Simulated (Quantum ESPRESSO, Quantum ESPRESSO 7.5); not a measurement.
**Pb(100) under a row of overlayers**

Which overlayers raise and which lower the work function of Pb(100), and does electronegativity predict it?

Method: plane-wave DFT, PBE, GBRV ultrasoft pseudopotentials, in Quantum ESPRESSO 7.5.

Experimental background.

For Pb (polycrystalline sample, no single face), “Anisotropic work function of elemental crystals” (2019, arxiv:1902.07811) quotes earlier work: work function, loosely compared (polycrystalline sample, no single face) 4.25 eV.

Report form: the programs' logs are mostly left out.

## Step 1: The starting structure

The cell holds 5 atoms: 5 Pb. Its edges and angles: a = 3.500 Å, b = 3.500 Å, c = 25.900 Å, α = 90.0°, β = 90.0°, γ = 90.0°. It derives from Pb. Vacuum lies along c.

This is the clean slab. Each overlayer is one atom a surface cell, set on the top site and held there by symmetry.

## Step 2: Relaxation with pw.x, clean face, with nosym = False

A first try, with the settings that serve most slabs.

File clean.relax.try.in:

```
&control
  prefix = 'clean.relax'
  outdir = './out'
  pseudo_dir = './pseudo'
  nstep = 40
  forc_conv_thr = 0.001
  calculation = 'relax'
/
&system
  ibrav = 0
  nat = 5
  ntyp = 1
  ecutwfc = 40
  ecutrho = 200
  occupations = 'smearing'
  smearing = 'mv'
  degauss = 0.02
/
&electrons
  conv_thr = 1e-07
  mixing_beta = 0.4
  electron_maxstep = 120
  mixing_mode = 'local-TF'
/
&ions
/
ATOMIC_SPECIES
  Pb  207.2000  pb_pbe_v1.uspp.F.UPF
CELL_PARAMETERS angstrom
  3.50017856687341 0.00000000000000 0.00000000000000
  0.00000000000000 3.50017856687341 0.00000000000000
  0.00000000000000 0.00000000000000 25.90000000000000
ATOMIC_POSITIONS crystal
  Pb  0.000000000000 0.000000000000 0.308880308880 0 0 0
  Pb  0.500000000000 0.500000000000 0.404440154440 0 0 0
  Pb  0.000000000000 0.000000000000 0.500000000000 0 0 0
  Pb  0.500000000000 0.500000000000 0.595559845560
  Pb  0.000000000000 0.000000000000 0.691119691120
K_POINTS automatic
  8 8 1 0 0 0
```

Launch:

```
OMP_NUM_THREADS=1 mpirun -n 4 pw.x -nk 4 -in clean.relax.try.in > clean.relax.try.out
```

The job ended after 49 s (4 MPI ranks of Arm Neoverse V1, shared host; peak memory 0.78 GiB).

This try failed: “checkallsym (1): some of the original symmetry operations not satisfied”.

The message: “checkallsym (1): some of the original symmetry operations not satisfied”. The slab starts symmetric, and holding atoms on one side alone breaks that symmetry at the first step; without symmetry the check falls away, at the price of more k points.

## Step 3: Relaxing the ions, clean face

The run is repeated without symmetry.

The upper layers and the overlayer are relaxed in a plain periodic cell; the small field of the images is left in for this step. Atoms flagged 0 0 0 are held.

clean.relax.in, as its differences from the input of step 2:

```diff
@@ -17,2 +17,3 @@
   degauss = 0.02
+  nosym = .true.
 /
```

Launch:

```
OMP_NUM_THREADS=1 mpirun -n 4 pw.x -nk 4 -in clean.relax.in > clean.relax.out
```

Elapsed: 21 min, on 4 MPI ranks; peak memory 0.88 GiB.

The steps of the relaxation:

| step | energy less that of the first step (eV) | largest force (eV/Å) |
| --- | --- | --- |
| 1 | 0.0000 | 0.5025 |
| 2 | -0.0054 | 0.4703 |
| 3 | -0.0108 | 0.4295 |
| 4 | -0.0179 | 0.3690 |
| 5 | -0.0262 | 0.2762 |
| 6 | -0.0339 | 0.1374 |
| 7 | -0.0363 | 0.1740 |
| 8 | -0.0369 | 0.1788 |
| 9 | -0.0378 | 0.1797 |
| 10 | -0.0392 | 0.1764 |
| 11 | -0.0413 | 0.1668 |
| 12 | -0.0441 | 0.1523 |
| 13 | -0.0478 | 0.1313 |
| 14 | -0.0522 | 0.0988 |
| 15 | -0.0565 | 0.0464 |
| 16 | -0.0580 | 0.0038 |
| 17 | -0.0580 | 0.0028 |

The atoms that moved most (Å):

| atom | dx | dy | dz | length |
| --- | --- | --- | --- | --- |
| Pb4 | 0.000 | 0.000 | 0.306 | 0.306 |
| Pb5 | 0.000 | 0.000 | 0.218 | 0.218 |

The relaxation lowers the energy by 12 meV an atom. On the free atoms the largest force ends at 0.003 eV/Å.

This step gave:

| Property | Result |
| --- | --- |
| free energy | -11166.8540 eV |
| Fermi energy | 3.436 eV |

## Step 4: Ground state, clean face

Open boundaries by another road: assume_isolated = 'esm' with bc1, the slab centred on z = 0.

File clean.esm.in:

```
&control
  prefix = 'clean.esm'
  outdir = './out'
  pseudo_dir = './pseudo'
  calculation = 'scf'
  tprnfor = .true.
/
&system
  ibrav = 0
  nat = 5
  ntyp = 1
  ecutwfc = 40
  ecutrho = 200
  occupations = 'smearing'
  smearing = 'mv'
  degauss = 0.02
  assume_isolated = 'esm'
  esm_bc = 'bc1'
/
&electrons
  conv_thr = 1e-07
  mixing_beta = 0.4
  electron_maxstep = 120
  mixing_mode = 'local-TF'
/
ATOMIC_SPECIES
  Pb  207.2000  pb_pbe_v1.uspp.F.UPF
CELL_PARAMETERS angstrom
  3.50017856687341 0.00000000000000 0.00000000000000
  0.00000000000000 3.50017856687341 0.00000000000000
  0.00000000000000 0.00000000000000 25.90000000000000
ATOMIC_POSITIONS crystal
  Pb  0.000000000000 0.000000000000 -0.195322974250
  Pb  0.500000000000 0.500000000000 -0.099763128750
  Pb  0.000000000000 0.000000000000 -0.004203283150
  Pb  0.500010038300 0.500010911800 0.103158747250
  Pb  0.000010713400 0.000011041900 0.195322974250
K_POINTS automatic
  8 8 1 0 0 0
```

Launch:

```
OMP_NUM_THREADS=1 mpirun -n 4 pw.x -nk 4 -in clean.esm.in > clean.esm.out
```

Wall time 3.2 min (4 MPI ranks); peak memory 0.74 GiB.

Read from the output:

```
free energy                                                    : -11166.8539 eV
Fermi energy                                                   : -3.727 eV
vacuum line at the lower end of the cell, over the Fermi level : 3.701 eV
vacuum line at the upper end of the cell, over the Fermi level : 3.754 eV
```

Electrostatic potential energy of an electron; zero at the Fermi level. Potential energy, planar mean against z:

z (Å), potential energy, planar mean (eV) and a bar from the least value:
```
    -12.5        3.7 ##############################
    -12.0        3.7 ##############################
    -11.5        3.7 ##############################
    -11.0        3.7 ##############################
    -10.5        3.7 ##############################
    -10.0        3.7 ##############################
     -9.5        3.7 ##############################
     -9.0        3.7 ##############################
     -8.5        3.7 ##############################
     -8.0        3.7 ##############################
     -7.5        3.6 ##############################
     -7.0        3.3 #############################
     -6.5        2.5 ############################
     -6.0       -0.8 ######################
     -5.5       -9.3 #######
     -5.0      -13.3 
     -4.5       -7.4 ##########
     -4.0       -0.5 #######################
     -3.5       -1.7 ####################
     -3.0       -9.8 ######
     -2.5      -13.3 
     -2.0       -7.0 ###########
     -1.5       -0.4 #######################
     -1.0       -2.2 ####################
     -0.5      -10.3 #####
      0.0      -13.3 
      0.5       -6.4 ############
      1.0        0.4 ########################
      1.5        0.8 #########################
      2.0       -5.2 ##############
      2.5      -12.8 #
      3.0      -11.2 ####
      3.5       -3.0 ##################
      4.0       -0.8 ######################
      4.5       -7.5 ##########
      5.0      -13.4 
      5.5       -9.3 #######
      6.0       -0.8 ######################
      6.5        2.5 ############################
      7.0        3.4 #############################
      7.5        3.6 ##############################
      8.0        3.7 ##############################
      8.5        3.7 ##############################
      9.0        3.8 ##############################
      9.5        3.8 ##############################
     10.0        3.8 ##############################
     10.5        3.8 ##############################
     11.0        3.8 ##############################
     11.5        3.8 ##############################
     12.0        3.8 ##############################
     12.5        3.8 ##############################
```

The vacuum levels are read from the outermost 0.7 Å of the cell on either side.

The run needed 24 iterations to bring the estimated error under 1e-07 Ry; the largest force on any atom, held or free, is 0.41 eV/Å.

Inside the slab this potential holds the local part of the pseudopotentials, which can be repulsive at the nuclei; only its value in the vacuum has a meaning of its own.

## Step 5: Projections on atomic orbitals, clean face

Projections on atomic orbitals tell which layers and orbitals hold the states near the zero of energy.

File clean.pdos.in:

```
&projwfc
  prefix = 'clean.esm'
  outdir = './out'
  filpdos = 'clean.pdos'
  Emin = -11.727
  Emax = 0.273
  DeltaE = 0.1
  ngauss = 0
  degauss = 0.01
/
```

Launch:

```
OMP_NUM_THREADS=1 mpirun -n 4 projwfc.x -in clean.pdos.in > clean.pdos.out
```

Elapsed: 1.4 s, on 4 MPI ranks; peak memory 0.11 GiB; 5.5 s of CPU time.

Numbers from this step:

* spilling of the projection: 0.0015

Projected DOS an atom over height of the atomic layer and energy from the Fermi level. Columns are the atomic layers from the bottom up.

Ten even steps from '0' (0.00 states/eV) to '9' (1.05 states/eV), each cell a mean:
```
85657
83638
52524
73646
63535
64356
65566
66566
69897
34543
13331
01110
00000
00000
00000
00000
00000
00000
11111
57665
77677
85667
```
Columns: height of the atomic layer (Å) from -5.06 to 5.06 (not evenly spaced); rows upwards: energy from the Fermi level (eV) from -8.00 to 1.40.

The atomic orbitals miss 0.1 % of the occupied states; for empty states the projections can miss much more.

## Step 6: Relaxing the ions, Cu overlayer

System of this step: Pb(100), 5 layers, one monolayer of Cu on top sites. The cell holds 6 atoms: 5 Pb and 1 Cu. Its edges and angles: a = 3.500 Å, b = 3.500 Å, c = 28.900 Å, α = 90.0°, β = 90.0°, γ = 90.0°. It derives from Pb. Vacuum lies along c.

File Cu.relax.in:

```
&control
  prefix = 'Cu.relax'
  outdir = './out'
  pseudo_dir = './pseudo'
  nstep = 40
  forc_conv_thr = 0.001
  calculation = 'relax'
/
&system
  ibrav = 0
  nat = 6
  ntyp = 2
  ecutwfc = 40
  ecutrho = 200
  occupations = 'smearing'
  smearing = 'mv'
  degauss = 0.02
/
&electrons
  conv_thr = 1e-07
  mixing_beta = 0.4
  electron_maxstep = 120
  mixing_mode = 'local-TF'
/
&ions
/
ATOMIC_SPECIES
  Pb  207.2000  pb_pbe_v1.uspp.F.UPF
  Cu  63.5460  cu_pbe_v1.2.uspp.F.UPF
CELL_PARAMETERS angstrom
  3.50017856687341 0.00000000000000 0.00000000000000
  0.00000000000000 3.50017856687341 0.00000000000000
  0.00000000000000 0.00000000000000 28.90000000000000
ATOMIC_POSITIONS crystal
  Pb  0.000000000000 0.000000000000 0.287197231834 0 0 0
  Pb  0.500000000000 0.500000000000 0.372837370242 0 0 0
  Pb  0.000000000000 0.000000000000 0.458477508651 0 0 0
  Pb  0.500000000000 0.500000000000 0.544117647059
  Pb  0.000000000000 0.000000000000 0.629757785467
  Cu  0.000000000000 0.000000000000 0.725951557093
K_POINTS automatic
  8 8 1 0 0 0
```

Launch:

```
OMP_NUM_THREADS=1 mpirun -n 4 pw.x -nk 4 -in Cu.relax.in > Cu.relax.out
```

It took 18 min on 4 MPI ranks; peak memory 1 GiB; 72 min of CPU time.

Step by step:

| step | energy less that of the first step (eV) | largest force (eV/Å) |
| --- | --- | --- |
| 1 | 0.0000 | 0.5691 |
| 2 | -0.0113 | 0.5254 |
| 3 | -0.0226 | 0.4678 |
| 4 | -0.0376 | 0.3693 |
| 5 | -0.0534 | 0.1902 |
| 6 | -0.0591 | 0.1250 |
| 7 | -0.0598 | 0.1176 |
| 8 | -0.0602 | 0.1090 |
| 9 | -0.0606 | 0.1000 |
| 10 | -0.0611 | 0.0865 |
| 11 | -0.0618 | 0.0667 |
| 12 | -0.0624 | 0.0372 |
| 13 | -0.0628 | 0.0272 |
| 14 | -0.0628 | 0.0255 |

The atoms that moved most (Å):

| atom | dx | dy | dz | length |
| --- | --- | --- | --- | --- |
| Pb5 | 0.000 | 0.000 | 0.104 | 0.104 |
| Cu6 | 0.000 | 0.000 | -0.086 | 0.086 |
| Pb4 | 0.000 | 0.000 | 0.082 | 0.082 |

The relaxed structure:

```cif
data_structure
_symmetry_space_group_name_H-M 'P 1'
_symmetry_Int_Tables_number 1
_cell_length_a 3.5002
_cell_length_b 3.5002
_cell_length_c 28.9000
_cell_angle_alpha 90.000
_cell_angle_beta 90.000
_cell_angle_gamma 90.000
_cell_volume 354.06
loop_
_atom_site_label
_atom_site_type_symbol
_atom_site_fract_x
_atom_site_fract_y
_atom_site_fract_z
_atom_site_occupancy
Pb1 Pb 0.00000 0.00000 0.28720 1
Pb2 Pb 0.50000 0.50000 0.37284 1
Pb3 Pb 0.00000 0.00000 0.45848 1
Pb4 Pb 0.50000 0.50000 0.54696 1
Pb5 Pb 0.00000 0.00000 0.63335 1
Cu6 Cu 0.00000 0.00000 0.72296 1
```

The relaxation lowers the energy by 10 meV an atom. On the free atoms the largest force ends at 0.025 eV/Å.

This step gave:

```
free energy  : -16658.7694 eV
Fermi energy : 3.172 eV
```

## Step 7: Ground state, Cu overlayer, with startingpot = atomic

File Cu.esm.try.in:

```
&control
  prefix = 'Cu.esm'
  outdir = './out'
  pseudo_dir = './pseudo'
  calculation = 'scf'
  tprnfor = .true.
/
&system
  ibrav = 0
  nat = 6
  ntyp = 2
  ecutwfc = 40
  ecutrho = 200
  occupations = 'smearing'
  smearing = 'mv'
  degauss = 0.02
  assume_isolated = 'esm'
  esm_bc = 'bc1'
/
&electrons
  conv_thr = 1e-07
  mixing_beta = 0.4
  electron_maxstep = 120
  mixing_mode = 'local-TF'
/
ATOMIC_SPECIES
  Pb  207.2000  pb_pbe_v1.uspp.F.UPF
  Cu  63.5460  cu_pbe_v1.2.uspp.F.UPF
CELL_PARAMETERS angstrom
  3.50017856687341 0.00000000000000 0.00000000000000
  0.00000000000000 3.50017856687341 0.00000000000000
  0.00000000000000 0.00000000000000 28.90000000000000
ATOMIC_POSITIONS crystal
  Pb  0.000000000000 0.000000000000 -0.217881613650
  Pb  0.500000000000 0.500000000000 -0.132241475250
  Pb  0.000000000000 0.000000000000 -0.046601336750
  Pb  0.500000000000 0.500000000000 0.041879807050
  Pb  0.000000000000 0.000000000000 0.128273942750
  Cu  0.000000000000 0.000000000000 0.217881613650
K_POINTS automatic
  8 8 1 0 0 0
```

Launch:

```
OMP_NUM_THREADS=1 mpirun -n 4 pw.x -nk 4 -in Cu.esm.try.in > Cu.esm.try.out
```

Run time: 16 min. Hardware: 4 MPI ranks; peak memory 0.99 GiB.

The run ended without convergence. The estimated SCF accuracy went from 7e+03 Ry in the first cycle kept to 7.57 Ry at best and 117 Ry in the last.

From atomic densities this run did not converge under open boundaries; a start from the density of a periodic run is one way round.

## Step 8: SCF with pw.x, Cu overlayer

A plain periodic run, loosely converged, makes a sound starting density. Its levels are not used.

Cu.esm.pre.in, as its differences from the input of step 7:

```diff
@@ -1,3 +1,3 @@
 &control
-  prefix = 'Cu.esm'
+  prefix = 'Cu.esm.pre'
   outdir = './out'
@@ -16,7 +16,5 @@
   degauss = 0.02
-  assume_isolated = 'esm'
-  esm_bc = 'bc1'
 /
 &electrons
-  conv_thr = 1e-07
+  conv_thr = 1e-05
   mixing_beta = 0.4
```

Launch:

```
OMP_NUM_THREADS=1 mpirun -n 4 pw.x -nk 4 -in Cu.esm.pre.in > Cu.esm.pre.out
```

Elapsed: 3.1 min, on 4 MPI ranks; peak memory 0.95 GiB.

This step gave:

* Fermi energy: 3.174 eV

## Step 9: Ground state, Cu overlayer

The run with open boundaries is repeated, now from the density of the periodic run.

Cu.esm.in, as its differences from the input of step 8:

```diff
@@ -1,3 +1,3 @@
 &control
-  prefix = 'Cu.esm.pre'
+  prefix = 'Cu.esm'
   outdir = './out'
@@ -16,5 +16,7 @@
   degauss = 0.02
+  assume_isolated = 'esm'
+  esm_bc = 'bc1'
 /
 &electrons
-  conv_thr = 1e-05
+  conv_thr = 1e-07
   mixing_beta = 0.4
@@ -22,2 +24,3 @@
   mixing_mode = 'local-TF'
+  startingpot = 'file'
 /
```

Launch:

```
cp -r out/Cu.esm.pre.save out/Cu.esm.save
OMP_NUM_THREADS=1 mpirun -n 4 pw.x -nk 4 -in Cu.esm.in > Cu.esm.out
```

The job ended after 2.9 min (4 MPI ranks; peak memory 0.9 GiB).

This step gave:

| Quantity | Value |
| --- | --- |
| free energy | -16658.7691 eV |
| Fermi energy | -4.030 eV |
| vacuum line at the lower end of the cell, over the Fermi level | 3.824 eV |
| vacuum line at the upper end of the cell, over the Fermi level | 4.236 eV |

The potential energy, planar mean oscillates, so the rows of the table below give means over windows of 2.55 Å about each position, cut where the curve ends. Its maxima inside the range that stand out by 2 % of the span (Å: eV): -5.1: 0.0394, -2.5: -0.143, -0.1: 0.360, 2.4: 0.230, 5.2: 2.72. Its minima: -6.2: -13.4, -3.8: -13.6, -1.4: -13.5, 1.2: -13.5, 3.7: -13.4, 6.4: -8.57.

Electrostatic potential energy of an electron; zero at the Fermi level. Table of potential energy, planar mean by z; means over each step:

z (Å), potential energy, planar mean (eV) and a bar from the least value:
```
   -13.17        3.8 #############################
   -10.62        3.8 #############################
    -8.08        1.7 #######################
    -5.53       -6.6 
    -2.98       -6.7 
    -0.43       -6.2 #
     2.12       -6.5 #
     4.67       -3.9 ########
     7.22       -0.2 ##################
     9.77        4.2 ##############################
    12.32        4.2 ##############################
```

The covered face stands at 4.24 eV against 3.75 eV when clean.

Inside the slab this potential holds the local part of the pseudopotentials, which can be repulsive at the nuclei; only its value in the vacuum has a meaning of its own.

## Step 10: Projected density of states, Cu overlayer

File Cu.pdos.in:

```
&projwfc
  prefix = 'Cu.esm'
  outdir = './out'
  filpdos = 'Cu.pdos'
  Emin = -12.03
  Emax = -0.03
  DeltaE = 0.1
  ngauss = 0
  degauss = 0.01
/
```

Launch:

```
OMP_NUM_THREADS=1 mpirun -n 4 projwfc.x -in Cu.pdos.in > Cu.pdos.out
```

The job ended after 1.7 s (4 MPI ranks; peak memory 0.12 GiB).

Read from the output:

```
spilling of the projection : 0.0034
```

Projected DOS an atom over height of the atomic layer and energy from the Fermi level. Columns are the atomic layers from the bottom up.

Values in states/eV, 22 rows by 6 columns, each cell a mean:
```
 0.9  0.5  0.7  0.7  0.5  0.5
 0.7  0.4  0.6  0.4  0.6  0.4
 0.8  0.4  0.5  0.4  0.4  0.6
 0.6  0.4  0.5  0.6  0.8  0.6
 0.8  0.4  0.6  0.6  0.6  0.7
 0.5  0.4  0.4  0.3  0.4  0.9
 0.6  0.7  0.6  0.6  0.4 10.3
 0.9  0.8  0.6  0.5  0.6 10.1
 0.6  0.9  0.7  0.7  0.9  1.5
 0.4  0.5  0.5  0.6  0.8  0.5
 0.2  0.4  0.6  0.5  0.4  0.2
 0.1  0.2  0.2  0.2  0.1  0.0
 0.0  0.0  0.0  0.0  0.0  0.0
 0.0  0.0  0.0  0.0  0.0  0.0
 0.0  0.0  0.0  0.0  0.0  0.0
 0.0  0.0  0.0  0.0  0.0  0.0
 0.0  0.0  0.0  0.0  0.0  0.0
 0.0  0.0  0.0  0.0  0.0  0.0
 0.2  0.1  0.1  0.1  0.1  0.0
 0.6  0.7  0.7  0.7  0.5  0.1
 0.8  0.7  0.7  0.7  0.6  0.1
 0.9  0.6  0.6  0.7  0.8  0.1
```
Columns: height of the atomic layer (Å) from -6.30 to 6.30; rows upwards: energy from the Fermi level (eV) from -8.00 to 1.40.

The atomic orbitals miss 0.3 % of the occupied states; for empty states the projections can miss much more.

## Step 11: Relaxation with pw.x, Ag overlayer

System of this step: Pb(100), 5 layers, one monolayer of Ag on top sites. The cell holds 6 atoms: 5 Pb and 1 Ag. Its edges and angles: a = 3.500 Å, b = 3.500 Å, c = 28.900 Å, α = 90.0°, β = 90.0°, γ = 90.0°. It derives from Pb. Vacuum lies along c.

File Ag.relax.in:

```
&control
  prefix = 'Ag.relax'
  outdir = './out'
  pseudo_dir = './pseudo'
  nstep = 40
  forc_conv_thr = 0.001
  calculation = 'relax'
/
&system
  ibrav = 0
  nat = 6
  ntyp = 2
  ecutwfc = 40
  ecutrho = 200
  occupations = 'smearing'
  smearing = 'mv'
  degauss = 0.02
/
&electrons
  conv_thr = 1e-07
  mixing_beta = 0.4
  electron_maxstep = 120
  mixing_mode = 'local-TF'
/
&ions
/
ATOMIC_SPECIES
  Pb  207.2000  pb_pbe_v1.uspp.F.UPF
  Ag  107.8682  ag_pbe_v1.4.uspp.F.UPF
CELL_PARAMETERS angstrom
  3.50017856687341 0.00000000000000 0.00000000000000
  0.00000000000000 3.50017856687341 0.00000000000000
  0.00000000000000 0.00000000000000 28.90000000000000
ATOMIC_POSITIONS crystal
  Pb  0.000000000000 0.000000000000 0.287197231834 0 0 0
  Pb  0.500000000000 0.500000000000 0.372837370242 0 0 0
  Pb  0.000000000000 0.000000000000 0.458477508651 0 0 0
  Pb  0.500000000000 0.500000000000 0.544117647059
  Pb  0.000000000000 0.000000000000 0.629757785467
  Ag  0.000000000000 0.000000000000 0.730449826990
K_POINTS automatic
  8 8 1 0 0 0
```

Launch:

```
OMP_NUM_THREADS=1 mpirun -n 4 pw.x -nk 4 -in Ag.relax.in > Ag.relax.out
```

Run time: 24 min. Hardware: 4 MPI ranks; peak memory 1 GiB.

Relaxation path:

| step | energy less that of the first step (eV) | largest force (eV/Å) |
| --- | --- | --- |
| 1 | 0.0000 | 0.2402 |
| 2 | -0.0023 | 0.2218 |
| 3 | -0.0045 | 0.2000 |
| 4 | -0.0076 | 0.1653 |
| 5 | -0.0113 | 0.1228 |
| 6 | -0.0147 | 0.1015 |
| 7 | -0.0154 | 0.0827 |
| 8 | -0.0157 | 0.0756 |
| 9 | -0.0160 | 0.0667 |
| 10 | -0.0165 | 0.0645 |
| 11 | -0.0171 | 0.0558 |
| 12 | -0.0176 | 0.0439 |
| 13 | -0.0177 | 0.0448 |
| 14 | -0.0179 | 0.0502 |
| 15 | -0.0180 | 0.0538 |
| 16 | -0.0183 | 0.0565 |
| 17 | -0.0187 | 0.0568 |
| 18 | -0.0193 | 0.0556 |
| 19 | -0.0201 | 0.0496 |
| 20 | -0.0208 | 0.0294 |
| 21 | -0.0209 | 0.0146 |

The atoms that moved most (Å):

| atom | dx | dy | dz | length |
| --- | --- | --- | --- | --- |
| Pb5 | 0.000 | 0.000 | 0.146 | 0.146 |
| Pb4 | 0.000 | 0.000 | 0.133 | 0.133 |
| Ag6 | 0.000 | 0.000 | 0.069 | 0.069 |

Final coordinates:

```xyz
6
Lattice="3.5002 0.0000 0.0000 0.0000 3.5002 0.0000 0.0000 0.0000 28.9000" Properties=species:S:1:pos:R:3
Pb    0.0000    0.0000    8.3000
Pb    1.7501    1.7501   10.7750
Pb    0.0000    0.0000   13.2500
Pb    1.7501    1.7501   15.8580
Pb    0.0000    0.0000   18.3460
Ag    0.0000    0.0000   21.1795
```

The relaxation lowers the energy by 3 meV an atom. On the free atoms the largest force ends at 0.015 eV/Å.

Read from the output:

| Quantity | Value |
| --- | --- |
| free energy | -15187.9793 eV |
| Fermi energy | 3.582 eV |

(Part 1 of 2 ends here.)

[Logs are printed without paths, hosts, clocks, repeated set-up lines and the standing remarks that a program may print on its own settings, such as how far it seeks lower states.]

[Hosts, paths, dates, database ids (printed as entryN), source tags and the programs' standing remarks are cut or masked in the printed files.]

[Maps of the electrostatic potential energy from the unnamed code leave out the sawtooth potential of an applied field or a dipole correction, so their vacuum need not be flat; planar profiles and work functions include it.]
